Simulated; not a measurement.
# Angle-resolved view of the (001) face of hcp Os (6-atom slab), part 3 of 3

How far below the vacuum do the levels of the (001) face of hcp Os (6-atom slab) lie, and where along the normal do they sit? Spin–orbit coupling is left out of the bands unless a step names it.

DFT, PBEsol, plane-wave PAW, scalar-relativistic; PAW set soft_1.

So far, work function, upper face (eV): step 3 (relaxation) 5.48; step 4 (bands by layer) 5.44.

### Step 6. Z+1 stand-in on atom 5

System of this step: IrOs23. The cell holds 24 atoms: 23 Os and 1 Ir. Its edges and angles: a = 5.468 Å, b = 5.468 Å, c = 26.799 Å, α = 90.0°, β = 90.0°, γ = 120.0°. It derives from Os. Regions: L1, 4 atoms (4 Os); L2, 4 atoms (1 Ir and 3 Os); L3, 4 atoms (4 Os); mid, 4 atoms (4 Os); rest, 8 atoms (8 Os). Vacuum lies along c.

The same swap on atom 5.

The input, input.yaml:

```yaml
crystal:
  lattice:
    - [5.4682, 0.0, 0.0]
    - [-2.7341, 4.735600113, 0.0]
    - [0.0, 0.0, 26.79925]
  atoms:
    - { symbol: Os, position: [0.3333333333, 0.1666666667, 0.6978349406] }
    - { symbol: Os, position: [0.3333333333, 0.6666666667, 0.6978349406] }
    - { symbol: Os, position: [0.8333333333, 0.1666666667, 0.6978349406] }
    - { symbol: Os, position: [0.8333333333, 0.6666666667, 0.6978349406] }
    - { symbol: Ir, position: [0.1666666667, 0.3333333333, 0.6205424063] }
    - { symbol: Os, position: [0.1666666667, 0.8333333333, 0.6205424063] }
    - { symbol: Os, position: [0.6666666667, 0.3333333333, 0.6205424063] }
    - { symbol: Os, position: [0.6666666667, 0.8333333333, 0.6205424063] }
    - { symbol: Os, position: [0.3333333333, 0.1666666667, 0.540296837] }
    - { symbol: Os, position: [0.3333333333, 0.6666666667, 0.540296837] }
    - { symbol: Os, position: [0.8333333333, 0.1666666667, 0.540296837] }
    - { symbol: Os, position: [0.8333333333, 0.6666666667, 0.540296837] }
    - { symbol: Os, position: [0.1666666667, 0.3333333333, 0.459703163] }
    - { symbol: Os, position: [0.1666666667, 0.8333333333, 0.459703163] }
    - { symbol: Os, position: [0.6666666667, 0.3333333333, 0.459703163] }
    - { symbol: Os, position: [0.6666666667, 0.8333333333, 0.459703163] }
    - { symbol: Os, position: [0.3333333333, 0.1666666667, 0.3794575937] }
    - { symbol: Os, position: [0.3333333333, 0.6666666667, 0.3794575937] }
    - { symbol: Os, position: [0.8333333333, 0.1666666667, 0.3794575937] }
    - { symbol: Os, position: [0.8333333333, 0.6666666667, 0.3794575937] }
    - { symbol: Os, position: [0.1666666667, 0.3333333333, 0.3021650594] }
    - { symbol: Os, position: [0.1666666667, 0.8333333333, 0.3021650594] }
    - { symbol: Os, position: [0.6666666667, 0.3333333333, 0.3021650594] }
    - { symbol: Os, position: [0.6666666667, 0.8333333333, 0.3021650594] }
kpoints:
  mp_grid: { grid: [12, 12, 1] }
scf:
  occupations: { method: fermi_dirac, width: 0.05 }
  n_extra_bands: 10
hamiltonian:
  xc: pbesol
  pseudopotentials: { kind: paw, paw: { folder: soft_1 }, xc_functional: pbe }
output:
  forces: true
  write_potential: true
  volumetric_format: []
efield:
  axis: 3
  dipole_correction: true
```

Launch:

```sh
$ dft run input.yaml --threads 8 --pin off --max-ram 22528MiB --backend cpu --events-out ev --progress --plain --runs-dir out
```

Numbers of over 12 decimals in the logs are rounded to 6 here.

Output:

```text
[...]
Crystal: 24 atoms, lattice volume = 693.972 Å³
Basis set: ecut = 420 eV, 13487 PW (Γ), exchange–correlation on 80×80×360 points (8 copies of the dense FFT grid, shifted against one another)
Bands: 203, of which v1, the nominal top of the filled ones, is band 193 counted from 1 (192 counted from 0)
Symmetry: 6 space group operations
[...]
k-point 1: bands = [... 189 lower, 10.2531, 10.4091, 10.4245, 10.5130, 10.8313, 10.8522, 10.9461, 11.0036, ... 6 higher]
  k-point 2: bands = [... 189 lower, 9.7593, 9.8560, 10.1511, 10.3402, 10.6607, 10.6671, 10.7484, 10.8579, ... 6 higher]
  k-point 18: bands = [... 189 lower, 9.2053, 9.3417, 9.3596, 9.3762, 9.8133, 9.8145, 9.8482, 10.0378, ... 6 higher]
[key lines of the parts left out:]
SCF converged after 11 iterations
Free energy (F): -270593.082340 eV
Fermi energy:    9.751898 eV
Dipole field:    D = -0.002125 V/Å  (p = -0.008151 e·Å, saw-weighted, corrected)
Work function:   Φ+ = 5.4997 eV   Φ− = 5.4427 eV
```

The job ended after 88 s (8 threads of Arm Neoverse V1, shared host; peak memory 6.2 GiB; 12 min of CPU time).

Numbers from this step:

- free energy: -270593.0823 eV
- energy at zero smearing: -270593.0154 eV
- smearing term TS: 0.1338 eV
- Fermi energy: 9.752 eV

### Step 7. Z+1 stand-in on atom 9

System of this step: IrOs23. The cell holds 24 atoms: 23 Os and 1 Ir. Cell: a = 5.468 Å, b = 5.468 Å, c = 26.799 Å, α = 90.0°, β = 90.0°, γ = 120.0°. It derives from Os. Regions: L1, 4 atoms (4 Os); L2, 4 atoms (4 Os); L3, 4 atoms (1 Ir and 3 Os); mid, 4 atoms (4 Os); rest, 8 atoms (8 Os). Vacuum lies along c.

The same swap on atom 9.

input.yaml: that of step 6 with these lines changed.

```diff
@@ -10,3 +10,3 @@
     - { symbol: Os, position: [0.8333333333, 0.6666666667, 0.6978349406] }
-    - { symbol: Ir, position: [0.1666666667, 0.3333333333, 0.6205424063] }
+    - { symbol: Os, position: [0.1666666667, 0.3333333333, 0.6205424063] }
     - { symbol: Os, position: [0.1666666667, 0.8333333333, 0.6205424063] }
@@ -14,3 +14,3 @@
     - { symbol: Os, position: [0.6666666667, 0.8333333333, 0.6205424063] }
-    - { symbol: Os, position: [0.3333333333, 0.1666666667, 0.540296837] }
+    - { symbol: Ir, position: [0.3333333333, 0.1666666667, 0.540296837] }
     - { symbol: Os, position: [0.3333333333, 0.6666666667, 0.540296837] }
```

Output:

```text
[...]
Crystal: 24 atoms, lattice volume = 693.972 Å³
Basis set: ecut = 420 eV, 13487 PW (Γ), exchange–correlation on 80×80×360 points (8 copies of the dense FFT grid, shifted against one another)
Bands: 203, of which v1, the nominal top of the filled ones, is band 193 counted from 1 (192 counted from 0)
Symmetry: 6 space group operations
[...]
k-point 1: bands = [... 189 lower, 10.2585, 10.4185, 10.4232, 10.5101, 10.8804, 10.9008, 10.9734, 11.0370, ... 6 higher]
  k-point 2: bands = [... 189 lower, 9.7507, 9.8530, 10.1534, 10.3431, 10.7063, 10.7207, 10.7784, 10.9845, ... 6 higher]
  k-point 18: bands = [... 189 lower, 9.2292, 9.3751, 9.3788, 9.4016, 9.7348, 9.7796, 9.8635, 10.1112, ... 6 higher]
[key lines of the parts left out:]
SCF converged after 11 iterations
Free energy (F): -270593.272383 eV
Fermi energy:    9.771332 eV
Dipole field:    D = -0.000142 V/Å  (p = -0.000543 e·Å, saw-weighted, corrected)
Work function:   Φ+ = 5.4400 eV   Φ− = 5.4362 eV
```

It took 86 s on 8 threads; peak memory 6.2 GiB; 11 min of CPU time.

This step gave:

```
free energy             : -270593.2724 eV
energy at zero smearing : -270593.2040 eV
smearing term TS        : 0.1368 eV
Fermi energy            : 9.771 eV
```

### Step 8. Z+1 stand-in on atom 13

System of this step: IrOs23. The cell holds 24 atoms: 23 Os and 1 Ir. Cell: a = 5.468 Å, b = 5.468 Å, c = 26.799 Å, α = 90.0°, β = 90.0°, γ = 120.0°. It derives from Os. Regions: L1, 4 atoms (4 Os); L2, 4 atoms (4 Os); L3, 4 atoms (4 Os); mid, 4 atoms (1 Ir and 3 Os); rest, 8 atoms (8 Os). Vacuum lies along c.

The same swap on atom 13.

input.yaml: that of step 7 with these lines changed.

```diff
@@ -14,3 +14,3 @@
     - { symbol: Os, position: [0.6666666667, 0.8333333333, 0.6205424063] }
-    - { symbol: Ir, position: [0.3333333333, 0.1666666667, 0.540296837] }
+    - { symbol: Os, position: [0.3333333333, 0.1666666667, 0.540296837] }
     - { symbol: Os, position: [0.3333333333, 0.6666666667, 0.540296837] }
@@ -18,3 +18,3 @@
     - { symbol: Os, position: [0.8333333333, 0.6666666667, 0.540296837] }
-    - { symbol: Os, position: [0.1666666667, 0.3333333333, 0.459703163] }
+    - { symbol: Ir, position: [0.1666666667, 0.3333333333, 0.459703163] }
     - { symbol: Os, position: [0.1666666667, 0.8333333333, 0.459703163] }
```

Output:

```text
[...]
Crystal: 24 atoms, lattice volume = 693.972 Å³
Basis set: ecut = 420 eV, 13487 PW (Γ), exchange–correlation on 80×80×360 points (8 copies of the dense FFT grid, shifted against one another)
Bands: 203, of which v1, the nominal top of the filled ones, is band 193 counted from 1 (192 counted from 0)
Symmetry: 6 space group operations
[...]
k-point 1: bands = [... 189 lower, 10.2585, 10.4185, 10.4232, 10.5101, 10.8804, 10.9008, 10.9734, 11.0370, ... 6 higher]
  k-point 2: bands = [... 189 lower, 9.7507, 9.8530, 10.1534, 10.3431, 10.7063, 10.7207, 10.7784, 10.9845, ... 6 higher]
  k-point 18: bands = [... 189 lower, 9.2292, 9.3751, 9.3788, 9.4015, 9.7348, 9.7796, 9.8635, 10.1112, ... 6 higher]
[key lines of the parts left out:]
SCF converged after 11 iterations
Free energy (F): -270593.272383 eV
Fermi energy:    9.771331 eV
Dipole field:    D = 0.000142 V/Å  (p = 0.000544 e·Å, saw-weighted, corrected)
Work function:   Φ+ = 5.4362 eV   Φ− = 5.4400 eV
```

Run time: 86 s. Hardware: 8 threads; peak memory 6.2 GiB.

### Step 9. Shifts from the Z+1 runs

An atom with a screened core hole acts like the next element, so the difference of two such total energies is the shift between the two sites; positive is more bound. Shifts count from the last listed atom of each element.

```tsv
atom	region	replaced by	shell meant	free energy (eV)	shift (eV)
Os1	layer 1	Ir	4f	-270593.582	-0.31
Os5	layer 2	Ir	4f	-270593.082	+0.19
Os9	layer 3	Ir	4f	-270593.272	-0.00
Os13	middle	Ir	4f	-270593.272	+0.00
```

The stand-in's nearest image is 5.5 Å away. The method gives no absolute levels and the same shift for every shell of an atom. Sites with equal energies can be equivalent by symmetry.

### Step 10. Outcome

| Property | Result |
| --- | --- |
| work function | 5.44 eV |
| states held at the top | 1.00 eV at K (49 % on each face); -2.55 eV at K (50 % on each face); -2.59 eV at K (48 % on each face); -2.62 eV at K (47 % on each face) |
| Os 5d centre of the filled part above −10 eV, from the plotted curve, layer 1 | -3.19 eV |
| Os 5d centre of the filled part above −10 eV, from the plotted curve, layer 3 | -3.86 eV |
| Os 5d centre of the filled part above −10 eV, from the plotted curve, middle | -3.86 eV |
| Os core shifts among the listed atoms, from the last listed one | -0.31 to +0.19 eV |

In words: The Fermi level of the (001) face of hcp Os (6-atom slab) lies 5.44 eV below the vacuum. 5 levels of weight over 0.3 between −3.0 and 1.3 eV at the labelled points keep to the outer layers (over 36 % in the top region, under 6 % in the middle), as surface states do (in so thin a slab a quantum-well level with a node in the middle can look the same); of these the nearest to the zero is at 1.00 eV (K), an empty state that only inverse or two-photon photoemission would see. Core shifts by the Z+1 route: Os -0.31 to +0.19 eV. Among the sites run, the most bound Os 4f level is that of Os5 (layer 2), bonded to 12 Os; the least bound, 0.50 eV shallower, that of Os1 (layer 1), bonded to 9 Os. At 21.2 eV the valence spectrum has its highest listed peaks within 10.8 eV at 2.5 eV (Os 5d), 4.8 eV (Os 5d) and 6.3 eV (Os 5d). At 1486.7 eV the valence spectrum has its highest listed peaks within 12.2 eV at 2.5 eV (Os 5d), 4.8 eV (Os 5d) and 6.4 eV (Os 5d). The shell named is the one with most of the intensity, cross sections included, not always the one with most states there. Small or evenly spaced maxima in the DOS and spectra can be ripples of the k-mesh or the slab's few quantum-well levels. Spin–orbit coupling is left out, which matters for the heavy atoms here. The slab's own atoms span 10.6 Å, so bulk bands appear as a few quantum-well levels, and states of the two faces can mix.

[Logs are printed without paths, hosts, clocks, repeated set-up lines and the standing remarks that a program may print on its own settings, such as how far it seeks lower states.]

[Hosts, paths, dates, database ids (printed as entryN), source tags and the programs' standing remarks are cut or masked in the printed files.]

[Maps of the electrostatic potential energy from the program leave out the sawtooth potential of an applied field or a dipole correction, so their vacuum need not be flat; work functions include it.]
